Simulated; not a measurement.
## A vacancy of O at several sites of a frame of glassy nearly rigid 91GeO2-6Al2O3-3Sc2O3 (mol %) from 2500 K (102 atoms)

At which site of a frame of glassy nearly rigid 91GeO2-6Al2O3-3Sc2O3 (mol %) from 2500 K (102 atoms) does a vacancy of O cost least, and what about the site decides it?

Method: Kohn-Sham DFT, PBE, PAW (set soft_2), plane waves.

## Step 1: Starting point

The cell holds 102 atoms: 29 Ge, 4 Al, 2 Sc and 67 O. Its edges and angles: a = 11.569 Å, b = 11.569 Å, c = 11.569 Å, α = 90.0°, β = 90.0°, γ = 90.0°. 102 atoms (29 Ge, 4 Al, 2 Sc, 67 O) placed at random at 3.62 g/cm³, melted at 4000 K for 10 ps at fixed volume with the Morse and Coulomb pair potential with partial charges (Pedone, Malavasi, Menziani, Cormack and Segre, J. Phys. Chem. B 110, 11780 (2006)). Snapshot at the end of a hold of 10 ps at 2500 K and fixed volume.

Limits known from the start: The network of bonds at the start is that of the classical potential that made the cell, and needn't be the one that DFT or experiment would give. The Brillouin zone is sampled at Γ only, in a cell whose shortest periodic width is 12 Å.

## Step 2: Single point at the start

The forces at the start show how far the geometry lies from a minimum of this functional.

input.yaml

```yaml
crystal:
  lattice:
    - [11.5695, 0.0, 0.0]
    - [0.0, 11.5695, 0.0]
    - [0.0, 0.0, 11.5695]
  atoms:
    - { symbol: Ge, position: [0.1013, 0.65934, 0.93309] }
    - { symbol: Ge, position: [0.87944, 0.54348, 0.13712] }
    - { symbol: Ge, position: [0.75146, 0.34059, 0.58359] }
    - { symbol: Ge, position: [0.5093, 0.21111, 0.0064] }
    - { symbol: Ge, position: [0.81379, 0.53688, 0.43609] }
    - { symbol: Ge, position: [0.70242, 0.12979, 0.21116] }
    - { symbol: Ge, position: [0.17753, 0.23991, 0.58343] }
    - { symbol: Ge, position: [0.69427, 0.91371, 0.82993] }
    - { symbol: Ge, position: [0.37478, 0.84382, 0.44026] }
    - { symbol: Ge, position: [0.96055, 0.01436, 0.95077] }
    - { symbol: Ge, position: [0.59348, 0.36702, 0.78691] }
    - { symbol: Ge, position: [0.28269, 0.35261, 0.02061] }
    - { symbol: Ge, position: [0.46339, 0.15377, 0.33822] }
    - { symbol: Ge, position: [0.85897, 0.08539, 0.67866] }
    - { symbol: Ge, position: [0.463, 0.20863, 0.59536] }
    - { symbol: Ge, position: [0.99129, 0.27854, 0.13081] }
    - { symbol: Ge, position: [0.01883, 0.77248, 0.70322] }
    - { symbol: Ge, position: [0.65045, 0.77179, 0.39156] }
    - { symbol: Ge, position: [0.19666, 0.43751, 0.76503] }
    - { symbol: Ge, position: [0.63695, 0.61895, 0.97114] }
    - { symbol: Ge, position: [0.08403, 0.6067, 0.49571] }
    - { symbol: Ge, position: [0.29308, 0.88387, 0.16678] }
    - { symbol: Ge, position: [0.23136, 0.98753, 0.66033] }
    - { symbol: Ge, position: [0.45839, 0.01462, 0.81663] }
    - { symbol: Ge, position: [0.42434, 0.60595, 0.59002] }
    - { symbol: Ge, position: [0.18414, 0.23079, 0.32111] }
    - { symbol: Ge, position: [0.39047, 0.59266, 0.11379] }
    - { symbol: Ge, position: [0.7383, 0.84944, 0.13443] }
    - { symbol: Ge, position: [0.90868, 0.87387, 0.47783] }
    - { symbol: Al, position: [0.99715, 0.8454, 0.24434] }
    - { symbol: Al, position: [0.3301, 0.47306, 0.3855] }
    - { symbol: Al, position: [0.69374, 0.63894, 0.6719] }
    - { symbol: Al, position: [0.23004, 0.90544, 0.93232] }
    - { symbol: Sc, position: [0.57583, 0.4555, 0.37286] }
    - { symbol: Sc, position: [0.9343, 0.12237, 0.41375] }
    - { symbol: O, position: [0.65119, 0.77523, 0.25427] }
    - { symbol: O, position: [0.80463, 0.18023, 0.29095] }
    - { symbol: O, position: [0.8801, 0.81039, 0.17056] }
    - { symbol: O, position: [0.94321, 0.04042, 0.80829] }
    - { symbol: O, position: [0.51264, 0.31528, 0.34258] }
    - { symbol: O, position: [0.02211, 0.74133, 0.40145] }
    - { symbol: O, position: [0.73995, 0.99455, 0.16734] }
    - { symbol: O, position: [0.08862, 0.23393, 0.46748] }
    - { symbol: O, position: [0.72038, 0.32895, 0.73844] }
    - { symbol: O, position: [0.26999, 0.34764, 0.27467] }
    - { symbol: O, position: [0.55331, 0.32343, 0.91821] }
    - { symbol: O, position: [0.20538, 0.75236, 0.95384] }
    - { symbol: O, position: [0.08852, 0.9666, 0.9546] }
    - { symbol: O, position: [0.34085, 0.73274, 0.14342] }
    - { symbol: O, position: [0.30296, 0.88716, 0.32114] }
    - { symbol: O, position: [0.76456, 0.87872, 0.4331] }
    - { symbol: O, position: [0.16748, 0.11493, 0.64167] }
    - { symbol: O, position: [0.20753, 0.53299, 0.46181] }
    - { symbol: O, position: [0.49301, 0.11019, 0.46224] }
    - { symbol: O, position: [0.04324, 0.19578, 0.25776] }
    - { symbol: O, position: [0.13217, 0.35746, 0.65674] }
    - { symbol: O, position: [0.54808, 0.09428, 0.25286] }
    - { symbol: O, position: [0.3785, 0.70744, 0.50117] }
    - { symbol: O, position: [0.10996, 0.89656, 0.70263] }
    - { symbol: O, position: [0.72901, 0.04526, 0.74264] }
    - { symbol: O, position: [0.43595, 0.50218, 0.4955] }
    - { symbol: O, position: [0.08798, 0.67145, 0.6227] }
    - { symbol: O, position: [0.74539, 0.56991, 0.0581] }
    - { symbol: O, position: [0.52682, 0.84882, 0.42381] }
    - { symbol: O, position: [0.62753, 0.19282, 0.0993] }
    - { symbol: O, position: [0.3258, 0.56302, 0.68544] }
    - { symbol: O, position: [0.74512, 0.40835, 0.43742] }
    - { symbol: O, position: [0.97512, 0.95454, 0.35318] }
    - { symbol: O, position: [0.2833, 0.51143, 0.06168] }
    - { symbol: O, position: [0.3044, 0.13487, 0.31609] }
    - { symbol: O, position: [0.44933, 0.31663, 0.72023] }
    - { symbol: O, position: [0.33001, 0.94329, 0.05241] }
    - { symbol: O, position: [0.29068, 0.90827, 0.55992] }
    - { symbol: O, position: [0.29802, 0.98058, 0.82616] }
    - { symbol: O, position: [0.63483, 0.55088, 0.83146] }
    - { symbol: O, position: [0.473, 0.11525, 0.92344] }
    - { symbol: O, position: [0.91636, 0.40002, 0.1113] }
    - { symbol: O, position: [0.50992, 0.60438, 0.03647] }
    [... 18 atom lines left out ...]
    - { symbol: O, position: [0.94998, 0.14761, 0.02853] }
    - { symbol: O, position: [0.66183, 0.77027, 0.00211] }
    - { symbol: O, position: [0.56872, 0.6062, 0.61676] }
    - { symbol: O, position: [0.44948, 0.55382, 0.24238] }
    - { symbol: O, position: [0.89754, 0.79187, 0.6076] }
    - { symbol: O, position: [0.55979, 0.92133, 0.83986] }
kpoints:
  mp_grid: { grid: [1, 1, 1] }
hamiltonian:
  xc: pbe
scf:
  occupations: { method: gaussian, width: 0.025 }
output:
  forces: true
```

Launch:

```console
$ dft run input.yaml --threads 4 --pin off --max-ram 15872MiB --backend cpu --events-out ev --progress --plain --runs-dir out
```

Numbers of over 12 decimals in the logs are rounded to 6 here.

The log of the run:

```text
Engine: dft, x86_64-unknown-linux-gnu
Pseudopotentials: kind: paw
Pseudopotential: Ge, paw, valence charge 14, recommended cutoff 420 eV (normal), Ge.paw
Pseudopotential: Al, paw, valence charge 3, recommended cutoff 420 eV (normal), Al.paw
Pseudopotential: Sc, paw, valence charge 11, recommended cutoff 420 eV (normal), Sc.paw
Pseudopotential: O, paw, valence charge 6, recommended cutoff 420 eV (normal), O.paw
[... 5 lines on functional and potentials left out ...]
Crystal: 102 atoms, lattice volume = 1548.616 Å³
Basis set: ecut = 420 eV, 30215 PW (Γ), exchange–correlation on 160×160×160 points (8 copies of the dense FFT grid, shifted against one another)
Bands: 523, of which v1, the nominal top of the filled ones, is band 421 counted from 1 (420 counted from 0)
Symmetry: 1 space group operations
Space group: P1 (ITA 1), of the structure as read, at distance tolerance 1.2e-4 Å
k-points: 1
[... 9 lines on functional and potentials left out ...]
Initial density: superposition of atomic densities (neutral atoms: chi_scale 0, normalization atom), corrected by the library's trained network
Initial wavefunctions: pseudopotential atomic-orbital guess
Functional: x = pbe(κ = 0.804, μ = 0.219515), c = pbe(β = 0.066725)
SCF iter   1: F=—  HF=-168966.664183 eV  |F-HF|=—  |Δ(HF+E_count)|=         —  Δρ=4.11e-3  dr2=2.70e-1  ethr=1.77e-3  ⟨swp⟩=6.0  Hψ=2045  notcnv=0  defer=76
preconditioner: auto → Resta (q_TF=auto, 2.465 Å⁻¹)  ε∞=2.9  [insulator: Δε(μ)=0.926 eV  Ē_g=19.772 eV  σ=0.025 eV  W_gap=1.00  n_scr=388 (ndim 8)  ℏωp=27.3 eV  f_vac=0.235  D(μ)=0.00/eV (n_scr^D=0)  ε∞_Penn≈2.9]
SCF iter   2: F=—  HF=-168966.629997 eV  |F-HF|=—  |Δ(HF+E_count)|=   3.42e-2  Δρ=2.29e-3  dr2=5.48e-2  ethr=3.21e-5  ⟨swp⟩=2.0  Hψ=809  notcnv=0  defer=98
SCF iter   3: F=—  HF=-168966.627297 eV  |F-HF|=—  |Δ(HF+E_count)|=   2.70e-3  Δρ=1.08e-3  dr2=1.87e-2  ethr=6.51e-6  ⟨swp⟩=2.0  Hψ=646  notcnv=0  defer=63
automatic band count: iteration 3 solves 488 bands in place of 523: the levels show a gap, and the empty bands left out lie too high to hold charge; the band table lists the bands solved (type scf.n_extra_bands for more)
SCF iter   4: F=—  HF=-168966.627178 eV  |F-HF|=—  |Δ(HF+E_count)|=   1.19e-4  Δρ=4.73e-4  dr2=3.78e-3  ethr=2.22e-6  ⟨swp⟩=2.0  Hψ=644  notcnv=0  defer=63
SCF iter   5: F=—  HF=-168966.626898 eV  |F-HF|=—  |Δ(HF+E_count)|=   2.79e-4  Δρ=1.86e-4  dr2=5.84e-4  ethr=4.49e-7  ⟨swp⟩=2.0  Hψ=641  notcnv=0  defer=63
SCF iter   6: F=—  HF=-168966.626949 eV  |F-HF|=—  |Δ(HF+E_count)|=   5.04e-5  Δρ=9.78e-5  dr2=1.54e-4  ethr=6.93e-8  ⟨swp⟩=2.0  Hψ=841  notcnv=0  defer=63
SCF iter   7: F=—  HF=-168966.626960 eV  |F-HF|=—  |Δ(HF+E_count)|=   1.10e-5  Δρ=3.16e-5  dr2=1.65e-5  ethr=1.82e-8  ⟨swp⟩=2.0  Hψ=668  notcnv=0  defer=63
SCF iter   8: F=—  HF=-168966.626964 eV  |F-HF|=—  |Δ(HF+E_count)|=   4.77e-6  Δρ=1.52e-5  dr2=3.68e-6  ethr=1.96e-9  ⟨swp⟩=2.0  Hψ=856  notcnv=0  defer=63
SCF iter   9: F=—  HF=-168966.626966 eV  |F-HF|=—  |Δ(HF+E_count)|=   1.32e-6  Δρ=6.24e-6  dr2=6.21e-7  ethr=4.37e-10  ⟨swp⟩=2.0  Hψ=818  notcnv=0  defer=63
SCF iter  10: F=—  HF=-168966.626966 eV  |F-HF|=—  |Δ(HF+E_count)|=   1.84e-7  Δρ=2.84e-6  dr2=1.27e-7  ethr=7.38e-11  ⟨swp⟩=2.0  Hψ=841  notcnv=0  defer=63
SCF iter  11: F=-168966.626966 eV  HF=-168966.626966 eV  |F-HF|=6.46e-9  |Δ(HF+E_count)|=   2.43e-8  Δρ=1.43e-6  dr2=3.22e-8  ethr=1.19e-11  ⟨swp⟩=4.0  Hψ=1460  notcnv=0
SCF 1 converged in 11 iterations: F = -168966.626966 eV  dr2 = 3.22e-8
  greatest PAW one-centre occupation: 0.999 electrons in one spin orbital (limit 2), on the Ge atom at site 2 (counted from 0), in its partial waves of l = 2
SCF converged after 11 iterations
Free energy (F): -168966.626966 eV
Harris-Foulkes:  -168966.626966 eV  (|F-HF|=6.46e-9)
Internal energy: -168966.626966 eV  (E = F + TS)
E sigma→0 (E₀):  -168966.626966 eV
Fermi energy:    4.518840 eV
--- Per-component energies (eV) ---
  E_band       = -8223.212348
  E_kinetic    = 15627.961946
  E_local      = -127402.994450  (includes V_loc(G=0)·N_el)
  E_nonlocal   = 15787.934290
  E_hartree    = 54147.002815
  E_xc         = -7446.802345
  E_vxc        = -8489.978892  (∫ρ·V_xc dr)
  E_paw        = -73159.173064  (= ΣΔE_a)
  E_vpaw       = -12040.307536  (= ΣTr[D̂ρ^β])
  E_aug_tail   = 0.176027  (compensation charges beyond the density's cutoff)
  E_ewald      = -46520.732184
  E_smearing   = -0.000000  (= −TS)
  E_closure    = -0.000000  (closes the sum)
  Σ components = -168966.626966   (vs F -168966.626966, Δ=0.00e0)
--- Forces (eV/Å), atoms counted from 1 ---
  atom   1  Ge    -4.42328319    -0.77877655     1.59734030
  atom   2  Ge    -0.62533255     1.90575337    -1.50628900
  atom   3  Ge    -2.92330649     0.52322048     1.79450434
  atom   4  Ge     4.32280475     6.56718121     5.48740107
  atom   5  Ge    -0.05809955     2.28921516    -1.05312461
  atom   6  Ge    -5.06436653    -2.08216856    -1.74618616
  atom   7  Ge     3.75077468     2.97397118    -1.55042060
  atom   8  Ge    10.00387250    -1.57028989    -1.56430338
  atom   9  Ge     1.32066629    -0.24222291     1.44156833
  atom  10  Ge    -6.22893417     2.75000502     0.90251367
  atom  11  Ge    -4.26412646     1.60347645    -0.99224202
  atom  12  Ge    -9.49603697     6.37707849     2.91895310
  atom  13  Ge    -6.55380918     7.25948985    -1.35688408
  atom  14  Ge    -0.46276535    -1.59779680     2.88889559
[...]
atom 101  O      0.02887974    -0.10942476     1.18507363
  atom 102  O     -6.26672159    -2.32704122     1.51909318
  max |Σ_I F_I| component: 4.91e-5 eV/Å
```

The job ended after 11 s (4 threads of Intel Xeon 6975P-C (Granite Rapids), shared host; peak memory 2.4 GiB).

Reading the cycles: dr2 is the Hartree energy of the density residual (eV), the measure of convergence; HF is the Harris–Foulkes estimate of the energy, which meets the free energy F at convergence.

The r.m.s. force at the start is 2.7 eV/Å.

## Step 3: Relaxation

With the cell held, the atoms are moved downhill towards a nearby minimum.

input.yaml

```yaml
crystal:
  lattice:
    - [11.5695, 0.0, 0.0]
    - [0.0, 11.5695, 0.0]
    - [0.0, 0.0, 11.5695]
  atoms:
    [... the 102 atom lines of step 2 ...]
kpoints:
  mp_grid: { grid: [1, 1, 1] }
hamiltonian:
  xc: pbe
scf:
  occupations: { method: gaussian, width: 0.025 }
output:
  forces: true
relax:
  f_tol: 0.05
  max_steps: 120
```

The log of the run:

```text
[...]
Crystal: 102 atoms, lattice volume = 1548.616 Å³
Basis set: ecut = 420 eV, 30215 PW (Γ), exchange–correlation on 160×160×160 points (8 copies of the dense FFT grid, shifted against one another)
Bands: 523, of which v1, the nominal top of the filled ones, is band 421 counted from 1 (420 counted from 0)
Symmetry: 1 space group operations
[...]
k-points: 1
[...]
SCF iter   1: F=—  HF=-168966.664181 eV  |F-HF|=—  |Δ(HF+E_count)|=         —  Δρ=4.11e-3  dr2=2.70e-1  ethr=1.77e-3  ⟨swp⟩=6.0  Hψ=2045  notcnv=0  defer=76
[...]
SCF iter   6: F=—  HF=-168966.626949 eV  |F-HF|=—  |Δ(HF+E_count)|=   1.03e-4  Δρ=9.69e-5  dr2=1.51e-4  ethr=6.87e-8  ⟨swp⟩=2.0  Hψ=841  notcnv=0  defer=98
SCF iter   7: F=-168966.626960 eV  HF=-168966.626957 eV  |F-HF|=3.86e-6  |Δ(HF+E_count)|=   7.26e-6  Δρ=3.19e-5  dr2=1.67e-5  ethr=7.42e-9  ⟨swp⟩=2.0  Hψ=1617  notcnv=0
SCF 1 converged in 7 iterations: F = -168966.626960 eV  dr2 = 1.67e-5
[...]
relax step   1: F+E_penalty+E_count = -168966.62696039 eV  Δ(F+E_penalty+E_count) = +0.000e0 eV  max|allowed force component| = 1.000e1 eV/Å  Δτ_max = 0.0000 Å  (7 SCF iters, dr2 threshold 6.25e-5 eV, accepted)
[...]
relax step   2: F+E_penalty+E_count = -168984.53918320 eV  Δ(F+E_penalty+E_count) = -1.791e1 eV  max|allowed force component| = 4.967e0 eV/Å  Δτ_max = 0.1946 Å  (9 SCF iters, dr2 threshold 1.00e-4 eV, accepted)
[...]
relax step   3: F+E_penalty+E_count = -168995.28594287 eV  Δ(F+E_penalty+E_count) = -1.075e1 eV  max|allowed force component| = 1.553e0 eV/Å  Δτ_max = 0.1949 Å  (8 SCF iters, dr2 threshold 1.00e-4 eV, accepted)
relax step   4: F+E_penalty+E_count = -168998.86504119 eV  Δ(F+E_penalty+E_count) = -3.579e0 eV  max|allowed force component| = 1.013e0 eV/Å  Δτ_max = 0.1949 Å  (8 SCF iters, dr2 threshold 1.00e-4 eV, accepted)
relax step   5: F+E_penalty+E_count = -169000.67145928 eV  Δ(F+E_penalty+E_count) = -1.806e0 eV  max|allowed force component| = 8.048e-1 eV/Å  Δτ_max = 0.2000 Å  (7 SCF iters, dr2 threshold 1.00e-4 eV, accepted)
relax step   6: F+E_penalty+E_count = -169002.20681019 eV  Δ(F+E_penalty+E_count) = -1.535e0 eV  max|allowed force component| = 5.443e-1 eV/Å  Δτ_max = 0.2000 Å  (8 SCF iters, dr2 threshold 1.00e-4 eV, accepted)
relax step   7: F+E_penalty+E_count = -169003.04487849 eV  Δ(F+E_penalty+E_count) = -8.381e-1 eV  max|allowed force component| = 6.415e-1 eV/Å  Δτ_max = 0.1946 Å  (7 SCF iters, dr2 threshold 1.00e-4 eV, accepted)
relax step   8: F+E_penalty+E_count = -169003.42041595 eV  Δ(F+E_penalty+E_count) = -3.755e-1 eV  max|allowed force component| = 2.641e-1 eV/Å  Δτ_max = 0.2000 Å  (7 SCF iters, dr2 threshold 1.00e-4 eV, accepted)
relax step   9: F+E_penalty+E_count = -169003.67428252 eV  Δ(F+E_penalty+E_count) = -2.539e-1 eV  max|allowed force component| = 2.184e-1 eV/Å  Δτ_max = 0.2000 Å  (8 SCF iters, dr2 threshold 1.18e-5 eV, accepted)
relax step  10: F+E_penalty+E_count = -169003.82739285 eV  Δ(F+E_penalty+E_count) = -1.531e-1 eV  max|allowed force component| = 1.778e-1 eV/Å  Δτ_max = 0.2000 Å  (8 SCF iters, dr2 threshold 8.09e-6 eV, accepted)
relax step  11: F+E_penalty+E_count = -169003.93178160 eV  Δ(F+E_penalty+E_count) = -1.044e-1 eV  max|allowed force component| = 1.900e-1 eV/Å  Δτ_max = 0.2000 Å  (7 SCF iters, dr2 threshold 2.09e-5 eV, accepted)
relax step  12: F+E_penalty+E_count = -169003.95172489 eV  Δ(F+E_penalty+E_count) = -1.994e-2 eV  max|allowed force component| = 3.198e-1 eV/Å  Δτ_max = 0.1926 Å  (7 SCF iters, dr2 threshold 2.39e-5 eV, accepted)
relax step  13: F+E_penalty+E_count = -169004.08087996 eV  Δ(F+E_penalty+E_count) = -1.292e-1 eV  max|allowed force component| = 1.623e-1 eV/Å  Δτ_max = 0.2000 Å  (6 SCF iters, dr2 threshold 1.00e-4 eV, accepted)
relax step  14: F+E_penalty+E_count = -169004.12431349 eV  Δ(F+E_penalty+E_count) = -4.343e-2 eV  max|allowed force component| = 1.006e-1 eV/Å  Δτ_max = 0.2000 Å  (7 SCF iters, dr2 threshold 6.78e-6 eV, accepted)
relax step  15: F+E_penalty+E_count = -169004.13249582 eV  Δ(F+E_penalty+E_count) = -8.182e-3 eV  max|allowed force component| = 1.088e-1 eV/Å  Δτ_max = 0.2000 Å  (8 SCF iters, dr2 threshold 2.61e-6 eV, accepted)
relax step  16: F+E_penalty+E_count = -169004.13662788 eV  Δ(F+E_penalty+E_count) = -4.132e-3 eV  max|allowed force component| = 6.145e-2 eV/Å  Δτ_max = 0.0555 Å  (6 SCF iters, dr2 threshold 4.54e-6 eV, accepted)
[...]
relax step  17: F+E_penalty+E_count = -169004.14051441 eV  Δ(F+E_penalty+E_count) = -3.887e-3 eV  max|allowed force component| = 3.643e-2 eV/Å  Δτ_max = 0.0499 Å  (9 SCF iters, accepted)
SCF converged after 9 iterations
Free energy (F): -169004.140514 eV
[...]
Internal energy: -169004.140514 eV  (E = F + TS)
E sigma→0 (E₀):  -169004.140514 eV
Fermi energy:    4.462633 eV
[...]
Σ components = -169004.140514   (vs F -169004.140514, Δ=0.00e0)
--- Forces (eV/Å), atoms counted from 1 ---
  atom   1  Ge    -0.00646963    -0.01159481     0.00045288
  atom   2  Ge    -0.00638570     0.00434984     0.00771606
  atom   3  Ge     0.02831121    -0.00453448    -0.00298879
  atom   4  Ge    -0.01222999    -0.00234441     0.02902948
[...]
atom 102  O     -0.00551828     0.00084829    -0.00342623
  max |Σ_I F_I| component: 3.28e-5 eV/Å
--- Relaxed structure (17 steps of the walk, 17 accepted, 0 SCFs on fresh bases) ---
  F+E_penalty+E_count = -169004.14051441 eV   max|allowed force component| = 3.643e-2 eV/Å
  atoms:
    - { symbol: Ge, position: [0.079948, 0.646821, 0.925797] }
    - { symbol: Ge, position: [0.896652, 0.509526, 0.101444] }
    - { symbol: Ge, position: [0.729736, 0.374864, 0.595218] }
    - { symbol: Ge, position: [0.518959, 0.232134, 0.034155] }
[...]
- { symbol: O, position: [0.572436, 0.919402, 0.832817] }
```

Elapsed: 2.1 min, on 4 threads; peak memory 2.5 GiB; 7.9 min of CPU time.

The relaxation converged after 17 steps, 37.5 eV below its start, with a largest force component of 0.036 eV/Å.

(Part 1 of 3 ends here.)

[Logs are printed without paths, hosts, clocks, repeated set-up lines and the standing remarks that a program may print on its own settings, such as how far it seeks lower states.]

[Hosts, paths, dates, database ids (printed as entryN), source tags and the programs' standing remarks are cut or masked in the printed files.]
